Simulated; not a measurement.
# The substitutional impurity Se_F in LiF (Fm-3m) at charge 0, part 2 of 2

How does the lattice of LiF (Fm-3m) respond to Se_F at charge 0, and which states lie at the filling edge? The model is a cell of 54 host atoms with 1 F taken out and 1 Se put in.

Plane-wave PAW DFT, PBEsol; relaxation and single points of a defect supercell.

So far: The structure; Relaxing the atoms, PBEsol.

## 3. Single point

Level of this step: plane-wave PAW DFT, PBEsol; single point of a neutral defect supercell on the structure relaxed with PBEsol; PAW set soft_1.

The relaxed structure is kept and the sampling changed to a 2×2×2 shifted mesh. This run also reports how far each state near the gap is spread, and the spin density at the nuclei.

The sampling is now a 2×2×2 shifted mesh.

q0_M1.point/input.yaml

```yaml
crystal:
  checkpoint: "../q0_M1.relax.run"
  host: checkpoint
basis:
  ecutwfc: 420
  xc_grid: 2
hamiltonian:
  xc: pbesol
  pseudopotentials: { kind: paw, paw: { folder: soft_1 }, xc_functional: pbe }
kpoints:
  mp_grid: { grid: [2, 2, 2], shift: [0.5, 0.5, 0.5] }
magnetization:
  spin_polarized: true
  initial_magnetization: 1
  spin_locking: { lock_magnetization: hard }
scf:
  occupations: { method: fermi_dirac, width: 0.01 }
  max_iter: 100
output:
  forces: true
  eigenvalues: true
  charged_corrections:
    epsilon: 2.09
    static_epsilon: 9.46
    defect_position: [0.5, 0.5, 0.5]
  eigenstates: { localisation: true }
  populations: true
  efg: {}
checkpoint:
  read: "../q0_M1.relax.run"
  write: "../q0_M1.point.run"
  compress: false
  write_wavefunctions: false
  write_every: 100000
```

On the command line:

```sh
> dft run input.yaml --threads 4 --pin off --max-ram 7536MiB --backend cpu --events-out ev --progress --plain --runs-dir out
```

Numbers of over 12 decimals in the logs are rounded to 6 here.

The program printed:

```text
[...]
crystal.checkpoint: the structure is that of <dir>, a `relax` run, at its step 11: its result, under pbesol at a charge of 0 e; 54 atoms read, 0 with a starting moment; crystal.structure_sha256 for this input is
[...]
Crystal: 54 atoms, lattice volume = 434.138 Å³
Basis set: ecut = 420 eV, 8441 PW (Γ), exchange–correlation on 120×120×120 points (8 copies of the dense FFT grid, shifted against one another)
Bands: 194, of which v1, the nominal top of the filled ones, is band 140 counted from 1 (139 counted from 0)
Symmetry: 1 space group operations
[...]
k-points: 4 of 8 (time reversal used)
[...]
Starting moments: Σ|m| = 1 μB on 54 of 54 sites; this step starts from the density that it was given
[...]
SCF iter   8: F=-31794.919249 eV  HF=-31794.919249 eV  |F-HF|=1.80e-9  |Δ(HF+E_count)|=   3.26e-9  Δρ=6.12e-7 (↑5.19e-7 ↓6.12e-7)  dr2=3.13e-9  dr2_m=1.20e-10  M=1.000 μB ∫|m|=1.072 μB  ethr=7.16e-12  ⟨swp⟩=3.0  Hψ=3816  notcnv=0
SCF 1 converged in 8 iterations: F = -31794.919249 eV  dr2 = 3.13e-9
[...]
SCF converged after 8 iterations
Stability checked in part: among states of this total moment the steps that led to this state did not find it unstable. No probe was made; neither looks for a lower state of another moment (fixed_total_moment; see scf.lower_state_search)
Magnetization: 1.0000 μB (140.0000 up, 139.0000 down)
Absolute magnetization: 1.0623 μB (∫|ρ↑−ρ↓|, with the PAW one-centre terms)
[...]
Per-site moments (μB) at R_I (Å): [(1.4047062966734916e-5, 0.803753), (0.000343874, 0.820438), (-1.4876619944823188e-5, 0.788836), [... 51 left out ...]
Free energy (F): -31794.919249 eV
[...]
Internal energy: -31794.919240 eV  (E = F + TS)
E sigma→0 (E₀):  -31794.919244 eV
Entropy (-TS):   -0.000009 eV (-0.000 meV/atom)
Fermi energy:    4.888714 (↑ 7.732232, ↓ 4.888714) eV
[...]
--- Forces (eV/Å), atoms counted from 1 ---
  atom   1  Li     0.00008158     0.00030594     0.00051305
  atom   2  F      0.00125600     0.00763305    -0.00520849
  [... 9 atoms left out ...]
  atom  12  F      0.00849940    -0.00763532     0.00912113
  [... 11 atoms left out ...]
  atom  24  F     -0.00888802     0.00538721     0.01346534
  [... 3 atoms left out ...]
  atom  28  Se    -0.00023758    -0.00014207    -0.00462436
  atom  29  Li     0.00444295     0.02102409     0.01420685
  [... 2 atoms left out ...]
  atom  32  F      0.00751130    -0.00422798    -0.01263132
  atom  33  Li     0.01542006    -0.02355248     0.01613020
  [... 1 atom left out ...]
  atom  35  Li     0.02151498    -0.01330277     0.00103296
  [... 9 atoms left out ...]
  atom  45  Li    -0.02401284     0.01405745    -0.00029273
  [... 1 atom left out ...]
  atom  47  Li    -0.01536716     0.02402118    -0.01598350
  [... 3 atoms left out ...]
  atom  51  Li    -0.00425416    -0.01961594    -0.01084072
  [... 3 atoms left out ...]
  max |Σ_I F_I| component: 1.05e-7 eV/Å
--- PAW observables at the nuclei: V_zz in 10²¹ V/m², potentials from the cell's mean, atoms counted from 1 ---
  [... 22 lines on atoms farther from the defect left out ...]
  atom  12  F  V_zz =    +0.715540   η = 0.6634   by run symmetry: allowed
            electrostatic potential = -735.276519 V   contact ρ = 3115.363716 e/Å³   contact ρ_s (e/Å³): all electrons +0.186124, valence +0.247998
  [... 22 lines on atoms farther from the defect left out ...]
  atom  24  F  V_zz =    +0.608382   η = 0.7552   by run symmetry: allowed
[...]
atom  28  Se V_zz =   +70.697149   η = 0.0035   by run symmetry: allowed
[...]
atom  29  Li V_zz =    -0.111286   η = 0.4019   by run symmetry: allowed
[...]
atom  32  F  V_zz =    +0.607023   η = 0.7612   by run symmetry: allowed
[...]
atom  33  Li V_zz =    -0.122305   η = 0.3240   by run symmetry: allowed
[...]
atom  35  Li V_zz =    -0.126292   η = 0.3009   by run symmetry: allowed
[...]
atom  45  Li V_zz =    -0.126107   η = 0.3018   by run symmetry: allowed
[...]
atom  47  Li V_zz =    -0.121877   η = 0.3275   by run symmetry: allowed
[...]
atom  51  Li V_zz =    -0.111559   η = 0.4033   by run symmetry: allowed
[...]
--- Band table (eV; the first three rows and the last of 8) ---
[...]
[... further k-points left out ...]
--- Löwdin populations: 54 sites ---
  site symbol       q [e]    m [muB]
     0     Li      2.2193     0.0001
     1      F      7.7190     0.0004
  [... 9 atoms left out ...]
    11      F      7.7054     0.0260
  [... 11 atoms left out ...]
    23      F      7.7042     0.0281
  [... 3 atoms left out ...]
    27     Se     16.6222     0.8206
    28     Li      2.2437     0.0038
  [... 2 atoms left out ...]
    31      F      7.7041     0.0282
    32     Li      2.2450     0.0026
  [... 1 atom left out ...]
    34     Li      2.2456     0.0020
  [... 9 atoms left out ...]
    44     Li      2.2456     0.0020
  [... 1 atom left out ...]
    46     Li      2.2450     0.0026
  [... 3 atoms left out ...]
    50     Li      2.2437     0.0038
  [... 3 atoms left out ...]
  spilling = 0.005826 (of n_electrons = 279.000000)
```

Elapsed: 60 s, on 4 threads of Arm Neoverse V1, shared host; peak memory 2.1 GiB.

The column dr2 measures how far the density is from self-consistency, as an energy; F and HF (Harris–Foulkes) agree once it is small.

Under PBEsol at a 2×2×2 shifted mesh the largest force component on this structure is 0.04 eV/Å.

States next to the filling edge at the first k-point, on the run's own zero (eigenstates.tsv). The participation number counts the atoms that a state is spread over, of 54; bands count from 0.

```
spin  band  energy (eV)  occupation  participation  largest share on  share
down   133        1.345        1.00           15.0                F2   0.10
down   134        1.353        1.00           21.4               F54   0.07
down   135        1.356        1.00           18.4               F34   0.10
down   136        1.374        1.00           25.5               F36   0.05
down   137        4.677        1.00            3.0              Se28   0.56
down   138        4.803        1.00            3.1              Se28   0.56
down   139        5.143        0.00            2.9              Se28   0.57
down   140       10.931        0.00           51.8               F18   0.02
down   141       11.846        0.00           44.6              Se28   0.04
down   142       11.963        0.00           45.4              Li27   0.03
down   143       12.096        0.00           38.9              Se28   0.05
  up   134        1.339        1.00           24.0               F48   0.06
  up   135        1.345        1.00           15.4                F2   0.10
  up   136        1.367        1.00           19.4               F22   0.08
  up   137        4.039        1.00            3.1              Se28   0.55
  up   138        4.412        1.00            3.0              Se28   0.56
  up   139        4.540        1.00            3.1              Se28   0.55
  up   140       10.924        0.00           51.9               F18   0.02
  up   141       11.809        0.00           43.5              Se28   0.04
  up   142       11.954        0.00           45.5              Li31   0.03
  up   143       12.025        0.00           37.7              Se28   0.05
  up   144       12.050        0.00           37.8              Se28   0.05
```

Under PBEsol at the first k-point of a 2×2×2 shifted mesh, the highest filled state is spin down, spread over 3 of 54 atoms, and the lowest empty one, 0.34 eV above it, is spin down, spread over 3 of 54 atoms.

Valence electrons by atom (Löwdin), nearest atoms first, with the excess over far atoms of the same element, which can also hold differences between inequivalent host sites (the log counts sites from 0):

```
atom  distance from the centre (Å)  electrons  excess
Se28                          0.01     16.622       -
Li35                          2.26      2.246   0.025
Li47                          2.27      2.245   0.025
Li33                          2.27      2.245   0.025
Li45                          2.27      2.246   0.025
Li29                          2.27      2.244   0.024
Li51                          2.28      2.244   0.024
 F24                          2.88      7.704  -0.015
```

The largest moments in the atoms' spheres: Se28 0.38, F32 0.03, F24 0.03, F44 0.03, F12 0.03, F30 0.02 μB.

Isotropic hyperfine couplings from the contact spin densities (Fermi contact term with core polarisation, no dipolar part), the largest:

| atom | isotope | distance from the centre (Å) | contact spin density (e/Å³) | A (MHz) |
| --- | --- | --- | --- | --- |
| F32 | 19F | 2.88 | 0.207 | 129.0 |
| F24 | 19F | 2.88 | 0.206 | 128.6 |
| F44 | 19F | 2.89 | 0.186 | 116.2 |
| F12 | 19F | 2.88 | 0.186 | 116.0 |
| F30 | 19F | 2.90 | 0.155 | 96.6 |
| F26 | 19F | 2.90 | 0.155 | 96.4 |
| Se28 | 77Se | 0.01 | -0.619 | -78.6 |
| Li51 | 7Li | 2.28 | 0.0471 | 12.1 |
| F46 | 19F | 2.95 | -0.0194 | -12.1 |
| Li29 | 7Li | 2.27 | 0.0469 | 12.1 |

From the caveats of place-levels on the PBEsol run of this state at a 2×2×2 shifted mesh, each cut to its opening words:

- charge 0 (1 μB): its alignment with the host at atomic sites is doubtful: the cell is too small to show whether the defect's potential has decayed: take a larger one

## 4. What came out

- charge: 0
- total moment: 1.00 μB, locked in the input
- energy gained in the first finished relaxation of this state as set up: 3.18 eV, from the randomly displaced start
- largest displacement from the ideal sites: 0.30 Å
- neighbours of Se28: Li 2.26, Li 2.26, Li 2.27, Li 2.27, Li 2.28, Li 2.28 Å
- move of Se28 off its site: 0.00 Å
- highest filled state at the first k-point: spin down, spread over 3 of 54 atoms
- lowest empty state at the first k-point: 0.34 eV above it, spin down, spread over 3 of 54 atoms
- largest contact hyperfine coupling: 129 MHz (19F, F32)

In words: At charge 0 the cell relaxes by 3.18 eV from its start (a figure that depends in part on that start) in its first finished relaxation; after the last one (PBEsol) atoms stand up to 0.30 Å from the ideal sites; at the first k-point the highest filled state is spread over 3 of 54 atoms and the lowest empty one lies 0.34 eV above it. place-levels (PBEsol) holds charge 0 at 1 μB, and puts (+1/0) at 2.69 eV and (0/−1) at 4.13 eV above the valence top, with a gap of 9.06 eV. The energy fell by 3.184 eV from the randomly displaced start; against the sites as typed, Li51 ends farthest off, by 0.30 Å, once the mean shift is taken out. Limits: the images are only 8.5 Å apart; PBEsol makes the gap too small and tends to spread out bound carriers.

[Logs are printed without paths, hosts, clocks, repeated set-up lines and the standing remarks that a program may print on its own settings, such as how far it seeks lower states.]

[Hosts, paths, dates, database ids (printed as entryN), source tags and the programs' standing remarks are cut or masked in the printed files.]

[A defect's name tells the site on which it was built; relaxed atoms can leave that site.]

[For some hosts the program warned that the k-mesh of the response run may be too coarse for force constants and the static dielectric constant; such warnings are not shown here.]
